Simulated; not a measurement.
# InS (model structure) sheet: optical absorption, part 3 of 3

Aim: how much light one layer of InS (model structure) absorbs, and at which energies. The structure is a model built here, which may or may not match a known phase.

DFT, PBE, plane-wave PAW, default files, scalar-relativistic, independent-particle optical response without local fields.

So far. Step 3 (Ground state and bands): There is a gap, 1.98 eV on the path, so no carriers' term is needed.

## 5. Static response with local fields

A static field by perturbation theory: the induced potential is included, and the Born charges come with it.

This step: DFT, PBE, plane-wave PAW, default files, scalar-relativistic, static field response by perturbation theory with local fields.

The input, input.yaml:

```yaml
crystal:
  lattice:
    - [5.8949989426, 0.0378962183, 0.0]
    - [-4.5833187011, 3.7075110709, 0.0]
    - [0.0, 0.0, 18.12]
  atoms:
    - { symbol: In, position: [0.0060822234, -0.0060822234, 0.4818097769] }
    - { symbol: In, position: [0.7605549266, 0.2394450734, 0.5181902231] }
    - { symbol: S, position: [0.5992171758, 0.4007828242, 0.4139388105] }
    - { symbol: S, position: [0.1674199742, 0.8325800258, 0.5860611895] }
  periodic: [true, true, false]
kpoints:
  mp_grid: { grid: [7, 7, 1] }
scf:
  occupations: { method: fixed }
hamiltonian:
  xc: pbe
  pseudopotentials: { kind: paw }
dielectric: {}
```

On the command line:

```console
$ dft run input.yaml --threads 4 --pin off --max-ram 8192MiB --backend cpu --events-out ev --progress --plain --runs-dir out
```

Numbers of over 12 decimals in the logs are rounded to 6 here.

Log:

```text
[...]
Warning: crystal.symmetry: narrowed to the stabiliser of the run's FFT grids — unitary ops 4 → 2. A dielectric: run reduces its k-points by its symmetry operations and, unless it solves one direction alone, fills in the field directions that it does not solve by them, which is exact only for operations that map its FFT grids onto themselves: under any other, a row that it fills in would bear another direction's share of the grids' error, or an atom's Born charges a like atom's. Excluded: 2 operations. The run can therefore solve more perturbations, solve them on more k-points, or both, and cost more. [rest of the remark cut]
[...]
Crystal: 4 atoms, lattice volume = 661.715 Å³
Basis set: ecut = 420 eV, 12925 PW (Γ), exchange–correlation on 80×80×432 points (8 copies of the dense FFT grid, shifted against one another)
Bands: 23, of which v1, the nominal top of the filled ones, is band 19 counted from 1 (18 counted from 0)
Symmetry: 4 space group operations
k-points: 25 of 49 (irreducible under 1 space group operation, time reversal used)
[...]
SCF iter   1: F=—  HF=-13001.779163 eV  |F-HF|=—  |Δ(HF+E_count)|=         —  Δρ=8.53e-4  dr2=3.77e-3  ethr=1.77e-3  ⟨swp⟩=7.3  Hψ=2968  notcnv=0  defer=50
[...]
SCF iter  10: F=-13001.780710 eV  HF=-13001.780710 eV  |F-HF|=5.46e-12  |Δ(HF+E_count)|=  3.64e-11  Δρ=3.80e-8  dr2=1.72e-11  ethr=1.00e-12  ⟨swp⟩=15.3  Hψ=3058  notcnv=0
SCF 1 converged in 10 iterations: F = -13001.780710 eV  dr2 = 1.72e-11
[...]
DFPT response loops at Γ: preconditioner auto → none (the input reference at scf.mixing.eps_inf says where Resta's filter doesn't serve); β = 0.50; Broyden in place of MSR1
── the response to a field inside a basis, on 8×8×1 k-points: an SCF that follows is theirs, and a resumed run solves both again ──
Bands: 20, of which v1, the nominal top of the filled ones, is band 19 counted from 1 (18 counted from 0)
k-points: 20 of 64 (irreducible under 2 space group operations, time reversal used)
[...]
Eigensolver: Dense (20 Hₖ)
SCF iter   1: F=—  HF=-13001.769893 eV  |F-HF|=—  |Δ(HF+E_count)|=         —  Δρ=3.58e-5  dr2=2.46e-6  ethr=1.00e-1
[...]
SCF iter   3: F=-13001.769897 eV  HF=-13001.769897 eV  |F-HF|=5.09e-8  |Δ(HF+E_count)|=   1.25e-6  Δρ=2.26e-6  dr2=6.57e-8  ethr=1.75e-9
SCF 1 converged in 3 iterations: F = -13001.769897 eV  dr2 = 6.57e-8
[...]
SCF converged after 10 iterations
Free energy (F): -13001.780710 eV
[...]
Internal energy: -13001.780710 eV  (E = F + TS)
E sigma→0 (E₀):  -13001.780710 eV
Fermi energy:    -5.796396 eV
[...]
--- Band table (eV; the first three rows and the last of 25) ---
  k-point 0: bands = [... 15 lower, -7.6231, -7.0298, -6.8778, -6.7429, -3.7764, -3.3227, -1.9341, -0.6689]
  k-point 1: bands = [... 15 lower, -8.0797, -7.2839, -7.0320, -6.7164, -3.2302, -3.1717, -1.7319, -1.2960]
  k-point 2: bands = [... 15 lower, -7.9662, -7.6805, -7.0860, -6.8608, -3.0468, -2.8715, -2.1217, -0.5218]
  k-point 24: bands = [... 15 lower, -8.0541, -7.5920, -6.8521, -6.5136, -2.9815, -2.7396, -1.5465, -0.6953]
--- Dielectric response (ions clamped): 3 representative field directions + reference, inside a basis on a mesh of 64 k-points (Σ response iterations 21) ---
  ε∞ (high-frequency dielectric tensor):
        2.129879    -0.075209    -0.008993
       -0.075209     1.941465     0.003150
       -0.008993     0.003150     1.143707
  α∞ (the layer's polarisability for a field applied outside it; Å, Gaussian; ε∞ is over the cell's 30.038 Å):
        2.700779    -0.179774    -0.021497
       -0.179774     2.250407     0.007529
       -0.021497     0.007529     0.343507
  Born effective charges Z* (e; rows j = field, columns β = displacement):
    site 0:
         2.62401   -0.01817    0.22714
        -0.01817    2.57850   -0.07955
         0.01974   -0.00691    0.27882
    site 1:
         2.62401   -0.01817    0.22714
        -0.01817    2.57850   -0.07955
         0.01974   -0.00691    0.27882
    site 2:
        -2.62401    0.01817   -0.22714
         0.01817   -2.57850    0.07955
        -0.01974    0.00691   -0.27882
    site 3:
        -2.62401    0.01817   -0.22714
         0.01817   -2.57850    0.07955
        -0.01974    0.00691   -0.27882
  Z* charge neutrality: 5.226e-3 e pre-enforcement
  solved inside a basis spanned on kpoints, on 8×8×1 k-points, its susceptibility summed on 12×12×1: ε∞ is read to err by 7.5e-3, Z* by 1.7e-2 e (field_mesh: kpoints solves on kpoints); Z* is corrected for what the basis lacks
```

It took 1.7 min on 4 threads of Intel Xeon Platinum 8259CL at 2.50GHz (Skylake/Cascade Lake), shared host; peak memory 2.6 GiB; 6.5 min of CPU time.

Read-outs, printed or worked out from the files:

| Quantity | Value |
| --- | --- |
| static polarisability along x | 2.701 Å |

Polarisability per area with local fields (Å):

```
 2.70 -0.18 -0.02
-0.18  2.25  0.01
-0.02  0.01  0.34
```

Diagonal elements. Born, by row:

| atom | Z*xx (e) | Z*yy (e) | Z*zz (e) |
| --- | --- | --- | --- |
| In1 | 2.624 | 2.579 | 0.279 |
| In2 | 2.624 | 2.579 | 0.279 |
| S3 | -2.624 | -2.579 | -0.279 |
| S4 | -2.624 | -2.579 | -0.279 |

The principal values of the polarisability per area with local fields are 0.34, 2.19 and 2.76 Å.

## 6. Results

| Quantity | Value |
| --- | --- |
| gap on the path | 1.98 eV |
| least direct gap on the path | 2.08 eV |
| static polarisability along x | 2.99 Å |
| onset (0.5 % absorbance, or the direct gap if higher) | 2.08 eV |
| strongest absorbance peak | 5.18 eV |
| peak absorbance | 18.7 % |
| static polarisability along x (static response with local fields) | 2.70 Å |

What this shows: At this level (PBE, independent particles) the InS sheet has a static in-plane polarisability of 2.99 Å (2.70 Å with local fields) and absorbs 4.2 % of green light at normal incidence (E ∥ x). The gap is indirect (1.98 eV), so absorption without phonons can begin only at the direct gap of 2.08 eV. Lines 0.05 eV wide carry a tail of absorption under the direct gap, past the threshold already at 2.02 eV. In the base run the highest peak of the absorbance is 18.7 % of normally incident light, at 5.18 eV (E ∥ x, up to 10 eV). With local fields and the functional's kernel the static response is 2.70 against 2.99 for independent particles (-10 %). In the base spectrum excitons and phonon-assisted transitions are missing, and so are local fields; PBE gaps are as a rule too small, which pulls the onset down and the polarisability up. In the base run ε includes the program's bounded estimate of what the bands above those summed add. Spin-orbit coupling is left out although heavy atoms are present. In the base run the cell is 18.1 Å high, and the in-plane polarisability is (ε − 1) times that height over 4π; a run in another cell uses its own height. Besides steps told in other documents, this task had 1 step that ran out of time; those not told in a step above aren't shown.

[Logs are printed without paths, hosts, clocks, repeated set-up lines and the standing remarks that a program may print on its own settings, such as how far it seeks lower states.]

[Hosts, paths, dates, database ids (printed as entryN), source tags and the programs' standing remarks are cut or masked in the printed files.]
